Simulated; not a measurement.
# Quasiparticle gap of CdBr2 (layers cut from the bulk crystal)

Wanted: the gap of CdBr2 (layers cut from the bulk crystal) with a many-body correction, and the time that it takes.

Method: PBEsol, then G0W0 on it, plane waves, PAW.

### 1. Starting point

The cell holds 3 atoms: 2 Br and 1 Cd. Its edges and angles: a = 3.985 Å, b = 3.985 Å, c = 33.500 Å, α = 90.0°, β = 90.0°, γ = 120.0°. It derives from CdBr2. Vacuum lies along c.

The start is a generated structure, not a measured one. The default PAW set here is soft_2. Its files were made with PBE. The Coulomb interaction is cut off across the vacuum.

### 2. Relaxing the structure

The structure is relaxed first.

This step: DFT, PBEsol-D3(BJ), plane waves, PAW.

input.yaml reads:

```yaml
crystal:
  lattice:
    - [3.985, 0.0, 0.0]
    - [-1.9925, 3.4511112341, 0.0]
    - [0.0, 0.0, 33.5]
  atoms:
    - { symbol: Br, position: [0.0, 0.0, 0.4531305952] }
    - { symbol: Cd, position: [0.33333333, 0.66666667, 0.5] }
    - { symbol: Br, position: [0.66666667, 0.33333333, 0.5468694048] }
  periodic: [true, true, false]
kpoints:
  mp_grid: { grid: [6, 6, 1] }
hamiltonian:
  xc: pbesol
  dispersion: d3bj
scf:
  occupations: { method: fermi_dirac, width: 0.02 }
relax:
  f_tol: 0.01
  max_steps: 100
  cell: {}
```

Command:

```sh
> dft run input.yaml --threads 4 --pin off --max-ram 17510MiB --backend cpu --events-out ev --progress --plain --runs-dir out
```

Numbers of over 12 decimals in the logs are rounded to 6 here.

What it wrote:

```text
Engine: dft, aarch64-unknown-linux-gnu
Pseudopotentials: kind: paw
Pseudopotential: Br, paw, valence charge 7, recommended cutoff 420 eV (normal), Br.paw
Pseudopotential: Cd, paw, valence charge 20, recommended cutoff 420 eV (normal), Cd.paw
Functional definition: PBEsol
  exchange = pbesol_x
  correlation = pbesol_c
Crystal: 3 atoms, lattice volume = 460.715 Å³
Basis set: ecut = 420 eV, 9063 PW (Γ), exchange–correlation on 54×54×450 points (8 copies of the dense FFT grid, shifted against one another)
Bands: 21, of which v1, the nominal top of the filled ones, is band 17 counted from 1 (16 counted from 0)
Symmetry: 12 space group operations
Space group: P-3m1 (ITA 164), of the structure as read, at distance tolerance 7.7e-5 Å
k-points: 7 of 36
Non-local potential: Br, projectors of the file, l = 0: 2, l = 1: 2, l = 2: 2
Non-local potential: Cd, projectors of the file, l = 0: 3, l = 1: 2, l = 2: 2, l = 3: 1
PAW form: soft (Blöchl's): semilocal exchange-correlation on the pseudo side does not see the compensation charge
PAW frozen core: Br, regenerated for the run's functional, and the local potential with it (the file was generated under x = pbe(κ = 0.804, μ = 0.219515), c = pbe(β = 0.066725))
PAW frozen core: Cd, regenerated for the run's functional, and the local potential with it (the file was generated under x = pbe(κ = 0.804, μ = 0.219515), c = pbe(β = 0.066725))
PAW one-centre angular grid: Br, 110 points (default); XC on 64 Gauss nodes
PAW one-centre angular grid: Cd, 590 points (default); XC on 64 Gauss nodes
Initial density: superposition of atomic densities (neutral atoms: chi_scale 0, normalization atom), corrected by the library's trained network
Initial wavefunctions: pseudopotential atomic-orbital guess
Functional: x = pbesol(κ = 0.804, μ = 0.123457), c = pbesol(β = 0.046)
SCF iter   1: F=—  HF=-13660.041883 eV  |F-HF|=—  |Δ(HF+E_count)|=         —  Δρ=1.49e-3  dr2=1.29e-2  ethr=1.77e-3  ⟨swp⟩=18.7  Hψ=1326  notcnv=0
preconditioner: auto → Resta (q_TF=auto, 1.767 Å⁻¹)  ε∞=1.6  [insulator: Δε(μ)=3.239 eV  Ē_g=11.767 eV  σ=0.020 eV  W_gap=1.00  n_scr=18 (ndim 8)  ℏωp=8.8 eV  f_vac=0.794  D(μ)=0.00/eV (n_scr^D=0)  ε∞_Penn≈1.6  vacuum switching on, ρ_ref=1.0e-2 e/Å³]
SCF iter   2: F=—  HF=-13660.040019 eV  |F-HF|=—  |Δ(HF+E_count)|=   1.86e-3  Δρ=4.94e-4  dr2=8.72e-4  ethr=3.80e-5  ⟨swp⟩=4.3  Hψ=453  notcnv=0
SCF iter   3: F=—  HF=-13660.040084 eV  |F-HF|=—  |Δ(HF+E_count)|=   6.45e-5  Δρ=1.68e-4  dr2=1.01e-4  ethr=2.57e-6  ⟨swp⟩=3.6  Hψ=344  notcnv=0
SCF iter   4: F=—  HF=-13660.040138 eV  |F-HF|=—  |Δ(HF+E_count)|=   5.44e-5  Δρ=4.85e-5  dr2=1.17e-5  ethr=2.97e-7  ⟨swp⟩=3.3  Hψ=247  notcnv=0
SCF iter   5: F=—  HF=-13660.040121 eV  |F-HF|=—  |Δ(HF+E_count)|=   1.73e-5  Δρ=9.84e-6  dr2=4.12e-7  ethr=3.45e-8  ⟨swp⟩=2.9  Hψ=303  notcnv=0
SCF iter   6: F=-13660.040121 eV  HF=-13660.040121 eV  |F-HF|=2.96e-8  |Δ(HF+E_count)|=   2.54e-7  Δρ=2.59e-6  dr2=2.06e-8  ethr=2.94e-10  ⟨swp⟩=6.9  Hψ=731  notcnv=0
SCF 1 converged in 6 iterations: F = -13660.040121 eV  dr2 = 2.06e-8
  greatest PAW one-centre occupation: 1.000 electrons in one spin orbital (limit 2), on the Cd atom at site 1 (counted from 0), in its partial waves of l = 0
relax step   1: F+E_penalty+E_count = -13660.04012096 eV  Δ(F+E_penalty+E_count) = +0.000e0 eV  max|allowed force component| = 1.673e-1 eV/Å  Δτ_max = 0.0000 Å  P = -1.043 N/m  Ω = 460.715 Å³  fix = [c, alpha, beta]  reactions: c +0.000 N/m  (6 SCF iters, dr2 threshold 1.00e-7 eV, accepted)
[...]
relax step   2: F+E_penalty+E_count = -13660.04827394 eV  Δ(F+E_penalty+E_count) = -8.153e-3 eV  max|allowed force component| = 1.446e-1 eV/Å  Δτ_max = 0.0409 Å  P = -0.061 N/m  Ω = 454.297 Å³  energy of the carried Pulay correction = +1.748e-4 eV  fix = [c, alpha, beta]  reactions: c -0.000 N/m  (5 SCF iters, dr2 threshold 3.00e-7 eV, accepted)
[...]
relax step   3: F+E_penalty+E_count = -13660.05409795 eV  Δ(F+E_penalty+E_count) = -5.824e-3 eV  max|allowed force component| = 2.340e-2 eV/Å  Δτ_max = 0.0287 Å  P = -0.198 N/m  Ω = 450.597 Å³  energy of the carried Pulay correction = +2.767e-4 eV  fix = [c, alpha, beta]  reactions: c -0.000 N/m  (5 SCF iters, dr2 threshold 3.00e-7 eV, accepted)
[...]
relax step   4: F+E_penalty+E_count = -13660.05568767 eV  Δ(F+E_penalty+E_count) = -1.590e-3 eV  max|allowed force component| = 8.140e-3 eV/Å  Δτ_max = 0.0165 Å  P = -0.057 N/m  Ω = 445.596 Å³  energy of the carried Pulay correction = +4.157e-4 eV  fix = [c, alpha, beta]  reactions: c -0.000 N/m  (5 SCF iters, dr2 threshold 5.70e-8 eV, accepted)
[...]
relax step   5: F+E_penalty+E_count = -13660.05575117 eV  Δ(F+E_penalty+E_count) = -6.350e-5 eV  max|allowed force component| = 1.551e-3 eV/Å  Δτ_max = 0.0007 Å  P = -0.005 N/m  Ω = 444.778 Å³  energy of the carried Pulay correction = +4.386e-4 eV  fix = [c, alpha, beta]  reactions: c -0.000 N/m  (4 SCF iters, dr2 threshold 4.70e-9 eV, accepted)
[...]
relax step   6: F+E_penalty+E_count = -13660.05527488 eV  Δ(F+E_penalty+E_count) = +4.763e-4 eV  max|allowed force component| = 1.474e-3 eV/Å  Δτ_max = 0.0000 Å  P = -0.003 N/m  Ω = 444.778 Å³  fix = [c, alpha, beta]  reactions: c -0.000 N/m  stress off target by 3.03e-3 N/m on what of the cell is left free  SCF on the basis re-selected at this cell (its energy is not comparable with the rows above)  (6 SCF iters)
basis re-selected at this cell: Δ(F+E_penalty+E_count) = +4.763e-4 eV, ΔP = +0.002 N/m vs the last step (what re-selecting the basis moved, of the pressure what is left beyond the Pulay correction that the steps carried, after the strain that the cell walked since its last selection, with what the two solves' SCF thresholds leave and, on support functions, any second-order correction that the steps lacked; it is no m [...]
SCF converged after 6 iterations
Free energy (F): -13660.055275 eV
Harris-Foulkes:  -13660.055275 eV  (|F-HF|=8.55e-11)
Internal energy: -13660.055275 eV  (E = F + TS)
E sigma→0 (E₀):  -13660.055275 eV
Fermi energy:    -5.412012 eV
--- Per-component energies (eV) ---
  E_band       = -952.505619
  E_kinetic    = 771.420655
  E_local      = -59915.248985  (includes V_loc(G=0)·N_el)
  E_nonlocal   = 179.442457
  E_hartree    = 29502.374662
  E_xc         = -697.502352
  E_vxc        = -427.391586  (∫ρ·V_xc dr)
  E_paw        = -8421.249840  (= ΣΔE_a)
  E_vpaw       = -565.477491  (= ΣTr[D̂ρ^β])
  E_aug_tail   = 0.000012  (compensation charges beyond the density's cutoff)
  E_ewald      = 24920.677034
  E_disp       = -0.495417  (pairwise vdW)
  E_core_change = 0.526500  (= ΣΔE_core)
  E_smearing   = -0.000000  (= −TS)
  E_closure    = 0.000000  (closes the sum)
  Σ components = -13660.055275   (vs F -13660.055275, Δ=0.00e0)
--- Forces (eV/Å), atoms counted from 1 ---
  atom   1  Br     0.00000000    -0.00000000     0.00147378
  atom   2  Cd     0.00000000     0.00000000     0.00000000
  atom   3  Br    -0.00000000     0.00000000    -0.00147378
  max |Σ_I F_I| component: 0.00e0 eV/Å
--- 2D stress c σ (N/m, compression-positive) ---
       -0.003029      -0.000000       0.000000
        0.000000      -0.003029       0.000000
        0.000000       0.000000      -0.000000
  P = ½ c Tr σ = -0.0030 N/m
--- Relaxed structure (5 steps of the walk, 5 accepted, 1 SCFs on fresh bases) ---
  F+E_penalty+E_count = -13660.05527488 eV   max|allowed force component| = 1.474e-3 eV/Å   (the final SCF, on the basis selected at the relaxed cell)
  cell:  # Å, volume = 444.7776 Å³
    - [3.915468, 0, 0]
    - [-1.957734, 3.390895, 0]
    - [0, 0, 33.5]
  atoms:
    - { symbol: Br, position: [0, 0, 0.452981] }
    - { symbol: Cd, position: [0.333333, 0.666667, 0.5] }
    - { symbol: Br, position: [0.666667, 0.333333, 0.547019] }
```

Run time: 5.8 s. Hardware: 4 threads of Arm Neoverse V2, shared host; peak memory 0.65 GiB.

The steps of the relaxation:

```tsv
step	energy less that of the first step (eV)	largest force component (eV/Å)	volume (Å³)
1	0.0000	0.1673	460.71
2	-0.0082	0.1446	454.30
3	-0.0140	0.0234	450.60
4	-0.0156	0.0081	445.60
5	-0.0156	0.0016	444.78
6*	-0.0152	0.0015	444.78
```

Relaxation steps marked * repeat the geometry before them on a plane-wave basis chosen anew for their cell, so energy and pressure can jump there.

The run keeps the 12 symmetry operations that it works with, so distortions that break them were not tested.

```tsv
cell as run	before	after	change
a (Å)	3.985	3.915	-1.7 %
b (Å)	3.985	3.915	-1.7 %
```

The relaxed structure:

```xyz
3
Lattice="3.9155 0.0000 0.0000 -1.9577 3.3909 0.0000 0.0000 0.0000 33.5000" Properties=species:S:1:pos:R:3
Br    0.0000    0.0000   15.1749
Cd    0.0000    2.2606   16.7500
Br    1.9577    1.1303   18.3251
```

### 3. Bands along the symmetry lines

Levels along a band path and on the mesh show where this functional puts the band edges.

This step: DFT, PBEsol, plane waves, PAW.

The cell differs from the one that the last finished run ended in (c 33.500 → 29.500 Å).

input.yaml reads:

```yaml
crystal:
  lattice:
    - [3.9154684007, 0.0, 0.0]
    - [-1.9577342004, 3.3908951027, 0.0]
    - [0.0, 0.0, 29.5]
  atoms:
    - { symbol: Br, position: [0.0, 0.0, 0.446605206] }
    - { symbol: Cd, position: [0.3333333333, 0.6666666667, 0.5] }
    - { symbol: Br, position: [0.6666666667, 0.3333333333, 0.553394794] }
  periodic: [true, true, false]
kpoints:
  mp_grid: { grid: [6, 6, 1] }
  band_path:
    path:
      - [0, 0, 0]
      - [0.5, 0, 0]
      - [0.3333333333333, 0.3333333333333, 0]
      - [0, 0, 0]
    npoints: 10
hamiltonian:
  xc: pbesol
scf:
  occupations: { method: fermi_dirac, width: 0.02 }
  n_extra_bands: 5
output:
  eigenvalues: true
  forces: true
  stress: true
  write_density: true
  write_potential: true
  elf: true
  volumetric_format: npy
```

What it wrote:

```text
[...]
Crystal: 3 atoms, lattice volume = 391.670 Å³
Basis set: ecut = 420 eV, 7755 PW (Γ), exchange–correlation on 54×54×400 points (8 copies of the dense FFT grid, shifted against one another)
Bands: 22, of which v1, the nominal top of the filled ones, is band 17 counted from 1 (16 counted from 0)
Symmetry: 12 space group operations
[...]
k-points: 7 of 36
[...]
SCF iter   1: F=—  HF=-13659.561285 eV  |F-HF|=—  |Δ(HF+E_count)|=         —  Δρ=1.63e-3  dr2=1.28e-2  ethr=1.77e-3  ⟨swp⟩=18.9  Hψ=1431  notcnv=0
[...]
SCF iter   7: F=-13659.559853 eV  HF=-13659.559853 eV  |F-HF|=1.11e-9  |Δ(HF+E_count)|=   6.00e-8  Δρ=1.17e-6  dr2=2.72e-9  ethr=2.94e-10  ⟨swp⟩=12.3  Hψ=1268  notcnv=0
SCF 1 converged in 7 iterations: F = -13659.559853 eV  dr2 = 2.72e-9
[...]
NSCF: frozen V_eff on 31 k-points
SCF converged after 7 iterations
Free energy (F): -13659.559853 eV
[...]
Internal energy: -13659.559853 eV  (E = F + TS)
E sigma→0 (E₀):  -13659.559853 eV
Fermi energy:    -5.412004 eV
[...]
--- Forces (eV/Å), atoms counted from 1 ---
  atom   1  Br    -0.00000000    -0.00000000    -0.03374790
  atom   2  Cd     0.00000000     0.00000000     0.00000000
  atom   3  Br     0.00000000     0.00000000     0.03374790
  max |Σ_I F_I| component: 1.85e-17 eV/Å
--- 2D stress c σ (N/m, compression-positive) ---
        0.598286       0.000000       0.000000
        0.000000       0.598286       0.000000
        0.000000       0.000000       0.000000
  P = ½ c Tr σ = 0.5983 N/m
--- Band table (eV; the first three rows and the last of 7) ---
  k-point 0: bands = [... 13 lower, -7.5651, -7.5651, -7.0970, -7.0970, -3.7458, -1.8499 (-1.8498°), -0.2707 (-0.2802°), -0.1610, ... 1 higher]
  k-point 1: bands = [... 13 lower, -7.9354, -7.8266, -7.7588, -7.1449, -3.0352, -0.9827 (-0.9827°), -0.1691 (-0.1704°), 0.0268, ... 1 higher]
  k-point 2: bands = [... 13 lower, -8.5887, -8.3105, -7.5967, -7.2322, -2.9673, -1.0534, 0.6095 (0.6093°), 0.9201, ... 1 higher]
  k-point 6: bands = [... 13 lower, -9.4581, -9.1787, -7.6421, -7.6421, -2.6607, 0.2222, 0.2222, 2.1261, ... 1 higher]
  ° read free of the cell's end (the report's vacuum.weakly_bound_levels)
```

Wall time 2.7 s (4 threads); peak memory 0.6 GiB; 9.9 s of CPU time.

The column dr2 measures how far the density is from self-consistency, as an energy; F and HF (Harris–Foulkes) agree once it is small.

Numbers from this step:

- filled bands: 17
- gap: 3.351 eV
- valence top at: Γ
- conduction bottom at: Γ
- least direct gap: 3.351 eV
- cell height: 29.5 Å
- thickness between outer atoms: 3.150 Å
- ionisation potential (top face): 7.097 eV
- electron affinity (top face): 3.746 eV

Over mesh and path the gap is 3.351 eV, direct, at k = Γ.

Electronic bands along the path, in eV, zero at the top of the highest nominally filled band:

```tsv
point	band 14	band 15	band 16	band 17	band 18	band 19	band 20	band 21
Γ	-0.47	-0.47	0.00	0.00	3.35	5.25	6.83	6.94
halfway	-1.22	-0.98	-0.63	-0.09	4.30	6.10	7.43	7.45
M	-1.59	-1.44	-0.39	-0.18	3.76	5.97	7.91	7.95
halfway	-1.91	-1.66	-0.52	-0.39	4.17	6.67	7.79	8.36
K	-2.36	-2.08	-0.55	-0.55	4.44	7.32	7.32	9.22
halfway	-1.71	-0.97	-0.52	-0.37	4.47	6.77	7.05	7.76
Γ	-0.47	-0.47	0.00	0.00	3.35	5.25	6.83	6.94
```

ELF in the ca plane at fractional y = 0.000, with atoms of Br within 0.2 Å of it. It is the smooth field of the valence electrons, not physical close to the nuclei.

Ten even steps from '0' (0.00) to '9' (0.89), each cell a mean:
```
00000000000000258993049830000000000000000000
00000000000000147999899620011110000000000000
00000000000000024689985211135543100000000000
00000000000000001234431111257876420000000000
00000000000000000000001111268887521000000000
00000000000000000011111111258887420000000000
00000000000000012467763111246765310000000000
00000000000000136899997410123321000000000000
00000000000000247997479730000000000000000000
00000000000001258991028840000000000000000000
```
Columns run along c (16.0 Å, from fractional 0.20 to 0.74 of the cell), rows up along a (3.9 Å). Atoms in or near the plane, at fractional coordinates: Br at (0.45, 0.00).

Electrostatic potential energy in the ca plane at fractional y = 0.000, with atoms of Br within 0.2 Å of it. With pseudopotentials it is smooth inside the atoms' cores, unlike the true potential.

Ten even steps from '0' (-33 eV) to '9' (0 eV), each cell a mean:
```
99999999999999999710002799999999999999999999
99999999999999999851016899999999999999999999
99999999999999999987778888899999999999999999
99999999999999999999998877888899999999999999
99999999999999999999998777787889999999999999
99999999999999999999998777888889999999999999
99999999999999999998888888888899999999999999
99999999999999999974357888999999999999999999
99999999999999999830004899999999999999999999
99999999999999999700001799999999999999999999
```
Columns run along c (16.0 Å, from fractional 0.20 to 0.74 of the cell; values clipped at the 3rd and 97th percentile), rows up along a (3.9 Å). Atoms in or near the plane, at fractional coordinates: Br at (0.45, 0.00).

[end of part 1 of 2]

[Paths, hosts, dates, memory and timing lines, banners, echoed tables and standing remarks are left out of the program output.]

[Logs are printed without paths, hosts, clocks, repeated set-up lines and the standing remarks that a program may print on its own settings, such as how far it seeks lower states.]

[Runs of the session that timed out or met a known fault of the program may be left out.]

[Cells called generated may have been cut or substituted from an entry of the Crystallography Open Database or the Materials Project.]

[Hosts, paths, dates, database ids (printed as entryN), source tags and the programs' standing remarks are cut or masked in the printed files.]
